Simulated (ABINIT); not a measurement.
# CaF2 (Fluorite): G0W0 in ABINIT against the plane-wave cutoff, part 2 of 2

Wanted: the cheapest plane-wave cutoff that holds the gap of CaF2 (Fluorite).

ABINIT 10.8.3; PBE and many-body steps on it, plane waves. Known limits of the many-body steps: not at the basis limit; coarse k mesh.

So far. Step 5 (Empty states on the mesh, 4×4×4 mesh, 84 bands): On this mesh the gap is 7.331 eV. Step 6 (Screening, 4×4×4 mesh, 78 bands, screening to 163.3 eV): Local fields lower ε∞ by 8 %. On a Γ-centred mesh this coarse the value itself is usually too large, while a short band sum pulls it down.

**8. Screening, 4×4×4 mesh, 78 bands, screening to 163.3 eV**

This step: RPA screening on PBE, plane waves, norm-conserving pseudopotentials.

File run.abi:

```
acell 3*1.0 Angstrom
rprim 
  0.000000000000 2.731000000000 2.731000000000
  2.731000000000 0.000000000000 2.731000000000
  2.731000000000 2.731000000000 -0.000000000000
ntypat 2
znucl 20 9
natom 3
typat 1 2 2
xred 
  0.000000000000 0.000000000000 0.000000000000
  0.250000000000 0.250000000000 0.250000000000
  0.750000000000 0.750000000000 0.750000000000
pp_dirpath "pseudos"
pseudos "Ca.upf, F.upf"
ecut 29
ngkpt 4 4 4
nshiftk 1
shiftk 0 0 0
kptopt 1
chksymbreak 0
istwfk *1
occopt 1
irdwfk 1
optdriver 3
nband 78
ecuteps 6
inclvkb 2
awtr 1
symchi 1
indata_prefix "in"
outdata_prefix "out"
tmpdata_prefix "tmp"
```

Launch:

```console
$ OMP_NUM_THREADS=1 mpirun -n 8 abinit run.abi > log
```

Numbers of over 12 decimals in the logs are rounded to 6 here.

The program printed:

```text
.Version 10.8.3 of ABINIT. v10.8.2 released Aug 2026.

 Symmetries : space group Fm -3 m (#225); Bravais cF (face-center cubic)
[... echo of the input left out ...]
== DATASET  1 ==================================================================
-   mpi_nproc: 8, omp_nthreads: 1 (-1 if OMP is not activated)

--- !DatasetInfo
iteration_state: {dtset: 1, }
dimensions: {natom: 3, nkpt: 8, mband: 78, nsppol: 1, nspinor: 1, nspden: 1, mpw: 2085, }
cutoff_energies: {ecut:  29.0, pawecutdg:  -1.0, }
electrons: {nelect:   2.40000000E+01, charge:   0.00000000E+00, occopt:   1.00000000E+00, tsmear:   1.00000000E-02, }

 SCREENING: Calculation of the susceptibility and dielectric matrices

 Based on a program developped by R.W. Godby, V. Olevano, G. Onida, and L. Reining.
 Incorporated in ABINIT by V. Olevano, G.-M. Rignanese, and M. Torrent.
.Using double precision arithmetic ; gwpc =  8

[... cell and pseudopotentials left out ...]
--------------------------------------------------------------------------------

 ==== K-mesh for the wavefunctions ====
 Number of points in the irreducible wedge :     8
[... list of points left out ...]
 Together with 48 symmetry operations and time-reversal symmetry
 yields    64 points in the full Brillouin Zone.

 ==== Q-mesh for the screening function ====
 Number of points in the irreducible wedge :     8
[... list of points left out ...]
 Together with 48 symmetry operations and time-reversal symmetry
 yields    64 points in the full Brillouin Zone.

 setmesh: FFT mesh size selected  =    25x   25x   25
          total number of points  =        15625

 vcoul_init : cutoff-mode = AUXILIARY_FUNCTION
 q-points for optical limit:   1
     1)      0.000010    0.000020    0.000030

- screening: taking advantage of time-reversal symmetry
- Maximum band index for partially occupied states nbvw = 12
- Remaining bands to be divided among processors   nbcw = 66
- Number of bands treated by each node ~8

 Number of electrons calculated from density =   24.0000; Expected =   24.0000
 average of density, n =  0.087301
 r_s =    1.3984
 omega_plasma =   28.5013 [eV]

 calculating chi0 at frequencies [eV] :
  1    0.000000E+00    0.000000E+00
  2    0.000000E+00    2.850135E+01

--------------------------------------------------------------------------------
  q-point number  1        q = ( 0.000000, 0.000000, 0.000000) [r.l.u.]
--------------------------------------------------------------------------------
[... chi0 elements left out ...]
 For q-point:  0.000010 0.000020 0.000030
  dielectric constant =   2.1776
  dielectric constant without local fields =   2.3559

  Average fulfillment of the sum rule on Im[epsilon] for q-point    1 :     54.12  [%]
[... wings left out ...]
  q-point number  2        q = ( 0.250000, 0.000000, 0.000000) [r.l.u.]
--------------------------------------------------------------------------------
[... chi0 elements left out ...]
  Average fulfillment of the sum rule on Im[epsilon] for q-point    2 :     66.39  [%]

 [... 6 further q-points ...]
```

Run time: 6.1 s. Hardware: 8 MPI ranks of Arm Neoverse V2, shared host; peak memory 0.94 GiB; 48 s of CPU time.

This step gave:

```yaml
eps_infinity_with_local_fields_on_this_mesh_along_the_program_s_q_direction: 2.178
the_same_without_local_fields: 2.356
plasma_frequency: 28.50 eV
plane_waves_in_the_screening_matrix: 181
```

**9. 29 Ha**

The self-energy is evaluated for the states that the input lists, and the levels follow from it, in one-shot runs by the linearised quasiparticle equation.

This step: G0W0 on PBE, plane waves, norm-conserving pseudopotentials.

Edit run.abi of step 8 so:

```diff
@@ -24,8 +24,17 @@
 irdwfk 1
-optdriver 3
+optdriver 4
 nband 78
+gwcalctyp 0
+ecutsigx 29
+symsigma 1
+nkptgw 2
+kptgw 
+  0.5000000000 0.5000000000 0.0000000000
+  0.0000000000 0.0000000000 0.0000000000
+bdgw 
+  10 14
+  10 15
 ecuteps 6
-inclvkb 2
-awtr 1
-symchi 1
+irdscr 1
+ppmodel 1
 indata_prefix "in"
```

The program printed:

```text
.Version 10.8.3 of ABINIT. v10.8.2 released Aug 2026.

 Symmetries : space group Fm -3 m (#225); Bravais cF (face-center cubic)
[... echo of the input left out ...]
== DATASET  1 ==================================================================
-   mpi_nproc: 8, omp_nthreads: 1 (-1 if OMP is not activated)

--- !DatasetInfo
iteration_state: {dtset: 1, }
dimensions: {natom: 3, nkpt: 8, mband: 78, nsppol: 1, nspinor: 1, nspden: 1, mpw: 2085, }
cutoff_energies: {ecut:  29.0, pawecutdg:  -1.0, }
electrons: {nelect:   2.40000000E+01, charge:   0.00000000E+00, occopt:   1.00000000E+00, tsmear:   1.00000000E-02, }

 SIGMA: Calculation of the GW corrections

 Based on a program developped by R.W. Godby, V. Olevano, G. Onida, and L. Reining.
 Incorporated in ABINIT by V. Olevano, G.-M. Rignanese, and M. Torrent.
.Using double precision arithmetic ; gwpc =  8

[... cell and pseudopotentials left out ...]
--------------------------------------------------------------------------------

 ==== K-mesh for the wavefunctions ====
 Number of points in the irreducible wedge :     8
[... list of points left out ...]
 Together with 48 symmetry operations and time-reversal symmetry
 yields    64 points in the full Brillouin Zone.

 ==== Q-mesh for screening function ====
 Number of points in the irreducible wedge :     8
[... list of points left out ...]
 Together with 48 symmetry operations and time-reversal symmetry
 yields    64 points in the full Brillouin Zone.

 vcoul_init : cutoff-mode = AUXILIARY_FUNCTION
 q-points for optical limit:   1
     1)      0.000010    0.000020    0.000030
 setmesh: FFT mesh size selected  =    36x   36x   36
          total number of points  =        46656

 Number of electrons calculated from density =   24.0000; Expected =   24.0000
[...]
number of omega for Sigma on real axis              0
 max omega for Sigma on real axis  [eV]           0.00
 zcut for avoiding poles [eV]                     0.10

 EPSILON^-1 parameters (SCR file):
 dimension of the eps^-1 matrix on file            181
 dimension of the eps^-1 matrix used               181
 number of plane-waves for wavefunctions          2085
 number of bands                                    78
 number of q-points in IBZ                           8
 number of frequencies                               2
 number of real frequencies                          1
 number of imag frequencies                          1

 matrix elements of self-energy operator (all in [eV])

 Perturbative Calculation

--- !SelfEnergy_ee
iteration_state: {dtset: 1, }
kpoint     : [   0.500,    0.500,    0.000, ]
spin       : 1
KS_gap     :    8.159
QP_gap     :   12.536
Delta_QP_KS:    4.377
data: !SigmaeeData |
     Band     E0 <VxcDFT>   SigX SigC(E0)      Z dSigC/dE  Sig(E)    E-E0       E
       10   0.847 -22.556 -30.013   5.098   0.818  -0.222 -24.486  -1.930  -1.084
       11   0.847 -22.556 -30.013   5.098   0.818  -0.222 -24.486  -1.930  -1.084
       12   1.199 -23.168 -30.651   5.190   0.818  -0.223 -25.042  -1.874  -0.675
[...]
--- !SelfEnergy_ee
iteration_state: {dtset: 1, }
kpoint     : [   0.000,    0.000,    0.000, ]
spin       : 1
KS_gap     :    7.581
QP_gap     :   10.541
Delta_QP_KS:    2.959
data: !SigmaeeData |
     Band     E0 <VxcDFT>   SigX SigC(E0)      Z dSigC/dE  Sig(E)    E-E0       E
[...]
14  10.402 -14.762  -7.256  -3.676   0.876  -0.141 -11.405   3.357  13.760
       15  10.402 -14.762  -7.256  -3.676   0.876  -0.141 -11.405   3.357  13.760

== END DATASET(S) ==============================================================
================================================================================

 -outvars: echo values of variables after computation  --------
           etotal      0.0000000000E+00
            nband          78
             nkpt           8
          spgroup         225
 [... the other variables as echoed above ...]

 Calculation completed.
```

It took 3.4 s on 8 MPI ranks; peak memory 0.94 GiB.

This step gave:

```yaml
g0w0_gap_on_the_points_computed: 10.22 eV
starting_gap_on_the_mesh: 7.330 eV
k_of_the_valence_top: 0.5, 0.5, 0
k_of_the_conduction_bottom: 0, 0, 0
z_at_the_valence_top: 0.818
z_at_the_conduction_bottom: 0.892
least_direct_g0w0_gap_on_the_computed_points: 10.54 eV
```

The gap on the mesh goes from 7.33 eV to 10.22 eV, a correction of +2.89 eV.

**10. Screening, 4×4×4 mesh, 78 bands, screening to 163.3 eV**

This step: RPA screening on PBE, plane waves, norm-conserving pseudopotentials.

Edit run.abi of step 9 so:

```diff
@@ -15,3 +15,3 @@
 pseudos "Ca.upf, F.upf"
-ecut 29
+ecut 36
 ngkpt 4 4 4
@@ -24,17 +24,8 @@
 irdwfk 1
-optdriver 4
+optdriver 3
 nband 78
-gwcalctyp 0
-ecutsigx 29
-symsigma 1
-nkptgw 2
-kptgw 
-  0.5000000000 0.5000000000 0.0000000000
-  0.0000000000 0.0000000000 0.0000000000
-bdgw 
-  10 14
-  10 15
 ecuteps 6
-irdscr 1
-ppmodel 1
+inclvkb 2
+awtr 1
+symchi 1
 indata_prefix "in"
```

The program printed:

```text
.Version 10.8.3 of ABINIT. v10.8.2 released Aug 2026.

 Symmetries : space group Fm -3 m (#225); Bravais cF (face-center cubic)
[... echo of the input left out ...]
== DATASET  1 ==================================================================
-   mpi_nproc: 8, omp_nthreads: 1 (-1 if OMP is not activated)

--- !DatasetInfo
iteration_state: {dtset: 1, }
dimensions: {natom: 3, nkpt: 8, mband: 78, nsppol: 1, nspinor: 1, nspden: 1, mpw: 2874, }
cutoff_energies: {ecut:  36.0, pawecutdg:  -1.0, }
[...]
--------------------------------------------------------------------------------
[... chi0 elements left out ...]
 For q-point:  0.000010 0.000020 0.000030
  dielectric constant =   2.1772
  dielectric constant without local fields =   2.3551

  Average fulfillment of the sum rule on Im[epsilon] for q-point    1 :     54.08  [%]
[... wings left out ...]
  q-point number  2        q = ( 0.250000, 0.000000, 0.000000) [r.l.u.]
--------------------------------------------------------------------------------
[... chi0 elements left out ...]
  Average fulfillment of the sum rule on Im[epsilon] for q-point    2 :     66.34  [%]

 [... 6 further q-points ...]
```

Elapsed: 8.1 s, on 8 MPI ranks; peak memory 1.1 GiB; 64 s of CPU time.

Numbers from this step:

```
ε∞ with local fields, on this mesh, along the program's q direction : 2.177
the same without local fields                                       : 2.355
plasma frequency                                                    : 28.50 eV
plane waves in the screening matrix                                 : 181
```

**11. 36 Ha**

This step: G0W0 on PBE, plane waves, norm-conserving pseudopotentials.

Edit run.abi of step 10 so:

```diff
@@ -24,8 +24,17 @@
 irdwfk 1
-optdriver 3
+optdriver 4
 nband 78
+gwcalctyp 0
+ecutsigx 36
+symsigma 1
+nkptgw 2
+kptgw 
+  0.5000000000 0.5000000000 0.0000000000
+  0.0000000000 0.0000000000 0.0000000000
+bdgw 
+  10 14
+  10 15
 ecuteps 6
-inclvkb 2
-awtr 1
-symchi 1
+irdscr 1
+ppmodel 1
 indata_prefix "in"
```

The program printed:

```text
.Version 10.8.3 of ABINIT. v10.8.2 released Aug 2026.

 Symmetries : space group Fm -3 m (#225); Bravais cF (face-center cubic)
[... echo of the input left out ...]
== DATASET  1 ==================================================================
-   mpi_nproc: 8, omp_nthreads: 1 (-1 if OMP is not activated)

--- !DatasetInfo
iteration_state: {dtset: 1, }
dimensions: {natom: 3, nkpt: 8, mband: 78, nsppol: 1, nspinor: 1, nspden: 1, mpw: 2874, }
cutoff_energies: {ecut:  36.0, pawecutdg:  -1.0, }
[...]
Band     E0 <VxcDFT>   SigX SigC(E0)      Z dSigC/dE  Sig(E)    E-E0       E
[...]
14  10.399 -14.763  -7.258  -3.676   0.876  -0.141 -11.408   3.355  13.755
       15  10.399 -14.763  -7.258  -3.676   0.876  -0.141 -11.408   3.355  13.755

== END DATASET(S) ==============================================================
================================================================================

 -outvars: echo values of variables after computation  --------
           etotal      0.0000000000E+00
            nband          78
             nkpt           8
          spgroup         225
 [... the other variables as echoed above ...]

 Calculation completed.
```

Wall time 3.7 s (8 MPI ranks); peak memory 1.1 GiB; 29 s of CPU time.

This step gave:

```yaml
g0w0_gap_on_the_points_computed: 10.23 eV
starting_gap_on_the_mesh: 7.332 eV
k_of_the_valence_top: 0.5, 0.5, 0
k_of_the_conduction_bottom: 0, 0, 0
least_direct_g0w0_gap_on_the_computed_points: 10.55 eV
```

Against the run before, the gap moves by +0.014 eV.

**12. Screening, 4×4×4 mesh, 78 bands, screening to 163.3 eV**

This step: RPA screening on PBE, plane waves, norm-conserving pseudopotentials.

Edit run.abi of step 11 so:

```diff
@@ -15,3 +15,3 @@
 pseudos "Ca.upf, F.upf"
-ecut 36
+ecut 45
 ngkpt 4 4 4
@@ -24,17 +24,8 @@
 irdwfk 1
-optdriver 4
+optdriver 3
 nband 78
-gwcalctyp 0
-ecutsigx 36
-symsigma 1
-nkptgw 2
-kptgw 
-  0.5000000000 0.5000000000 0.0000000000
-  0.0000000000 0.0000000000 0.0000000000
-bdgw 
-  10 14
-  10 15
 ecuteps 6
-irdscr 1
-ppmodel 1
+inclvkb 2
+awtr 1
+symchi 1
 indata_prefix "in"
```

The program printed:

```text
.Version 10.8.3 of ABINIT. v10.8.2 released Aug 2026.

 Symmetries : space group Fm -3 m (#225); Bravais cF (face-center cubic)
[... echo of the input left out ...]
== DATASET  1 ==================================================================
-   mpi_nproc: 8, omp_nthreads: 1 (-1 if OMP is not activated)

--- !DatasetInfo
iteration_state: {dtset: 1, }
dimensions: {natom: 3, nkpt: 8, mband: 78, nsppol: 1, nspinor: 1, nspden: 1, mpw: 3996, }
cutoff_energies: {ecut:  45.0, pawecutdg:  -1.0, }
[...]
--------------------------------------------------------------------------------
[... chi0 elements left out ...]
 For q-point:  0.000010 0.000020 0.000030
  dielectric constant =   2.1772
  dielectric constant without local fields =   2.3552

  Average fulfillment of the sum rule on Im[epsilon] for q-point    1 :     54.08  [%]
[... wings left out ...]
  q-point number  2        q = ( 0.250000, 0.000000, 0.000000) [r.l.u.]
--------------------------------------------------------------------------------
[... chi0 elements left out ...]
  Average fulfillment of the sum rule on Im[epsilon] for q-point    2 :     66.34  [%]

 [... 6 further q-points ...]
```

It took 9.8 s on 8 MPI ranks; peak memory 1.4 GiB.

This step gave:

```yaml
eps_infinity_with_local_fields_on_this_mesh_along_the_program_s_q_direction: 2.177
the_same_without_local_fields: 2.355
plasma_frequency: 28.50 eV
plane_waves_in_the_screening_matrix: 181
```

**13. 45 Ha**

This step: G0W0 on PBE, plane waves, norm-conserving pseudopotentials.

Edit run.abi of step 12 so:

```diff
@@ -24,8 +24,17 @@
 irdwfk 1
-optdriver 3
+optdriver 4
 nband 78
+gwcalctyp 0
+ecutsigx 45
+symsigma 1
+nkptgw 2
+kptgw 
+  0.5000000000 0.5000000000 0.0000000000
+  0.0000000000 0.0000000000 0.0000000000
+bdgw 
+  10 14
+  10 15
 ecuteps 6
-inclvkb 2
-awtr 1
-symchi 1
+irdscr 1
+ppmodel 1
 indata_prefix "in"
```

The program printed:

```text
.Version 10.8.3 of ABINIT. v10.8.2 released Aug 2026.

 Symmetries : space group Fm -3 m (#225); Bravais cF (face-center cubic)
[... echo of the input left out ...]
== DATASET  1 ==================================================================
-   mpi_nproc: 8, omp_nthreads: 1 (-1 if OMP is not activated)

--- !DatasetInfo
iteration_state: {dtset: 1, }
dimensions: {natom: 3, nkpt: 8, mband: 78, nsppol: 1, nspinor: 1, nspden: 1, mpw: 3996, }
cutoff_energies: {ecut:  45.0, pawecutdg:  -1.0, }
[...]
Band     E0 <VxcDFT>   SigX SigC(E0)      Z dSigC/dE  Sig(E)    E-E0       E
[...]
14  10.399 -14.763  -7.258  -3.676   0.876  -0.141 -11.408   3.355  13.754
       15  10.399 -14.763  -7.258  -3.676   0.876  -0.141 -11.408   3.355  13.754

== END DATASET(S) ==============================================================
================================================================================

 -outvars: echo values of variables after computation  --------
           etotal      0.0000000000E+00
            nband          78
             nkpt           8
          spgroup         225
 [... the other variables as echoed above ...]

 Calculation completed.
```

It took 4.2 s on 8 MPI ranks; peak memory 1.4 GiB; 33 s of CPU time.

Numbers from this step:

| Property | Result |
| --- | --- |
| G0W0 gap on the points computed | 10.24 eV |
| starting gap on the mesh | 7.331 eV |
| k of the valence top | 0.5, 0.5, 0 |
| k of the conduction bottom | 0, 0, 0 |
| least direct G0W0 gap on the computed points | 10.56 eV |

Against the run before, the gap moves by +0.006 eV.

**14. The runs together**

Times are wall times on 8 MPI ranks of Arm Neoverse V2, shared host, good to a factor of about two. A run's time includes the screening step that it read.

| run | mesh | bands | screening cutoff (eV) | DFT gap (eV) | gap on the mesh (eV) | direct (eV) | ε∞ used | time |
| --- | --- | --- | --- | --- | --- | --- | --- | --- |
| 22 Ha | 4×4×4 | 78 | 163.3 | 7.303 | 10.147 | 10.460 | 2.19 | 9.8 s |
| 29 Ha | 4×4×4 | 78 | 163.3 | 7.330 | 10.216 | 10.541 | 2.18 | 9.5 s |
| 36 Ha | 4×4×4 | 78 | 163.3 | 7.332 | 10.230 | 10.555 | 2.18 | 12 s |
| 45 Ha | 4×4×4 | 78 | 163.3 | 7.331 | 10.236 | 10.562 | 2.18 | 14 s |

**15. Results**

```json
{
  "22 Ha": "10.147 eV",
  "29 Ha": "10.216 eV",
  "36 Ha": "10.230 eV",
  "45 Ha": "10.236 eV",
  "known limits": "not at the basis limit; coarse k mesh"
}
```

The setting moved: plane-wave cutoff. From 22 Ha to 45 Ha the gap moves by +0.09 eV. It holds to 0.03 eV from 29 Ha on. Bands and screening cutoff are coupled, so a series along one setting does not show full convergence. Bands and cutoff are finite, so the gap is not at the basis limit. The miss can reach some tenths of an eV and take either sign; the mesh is an error of its own. In the G0W0 runs levels were corrected at 2 k points alone, so a gap called «on the mesh» is the least over those, and an edge elsewhere would be missed. The 4×4×4 mesh is coarse for this cell, which bears on the long-range parts of exchange and screening.

[Paths, hosts, dates, memory and timing lines, banners, echoed tables and standing remarks are left out of the program output.]

[Logs are printed without paths, hosts, clocks, repeated set-up lines and the standing remarks that a program may print on its own settings, such as how far it seeks lower states.]

[Runs of the session that timed out or met a known fault of the program may be left out.]

[Hosts, paths, dates, database ids (printed as entryN), source tags and the programs' standing remarks are cut or masked in the printed files.]

[G0W0 gaps are taken among the corrected bands and points alone; a level outside them can change the order at an edge.]

[Where the unnamed code stands beside ABINIT at settings called matched, ABINIT's density can come from a denser mesh and the files from another edition; pairs whose starting gaps differed by over 0.03 eV were left out, so agreement reads better than it is.]
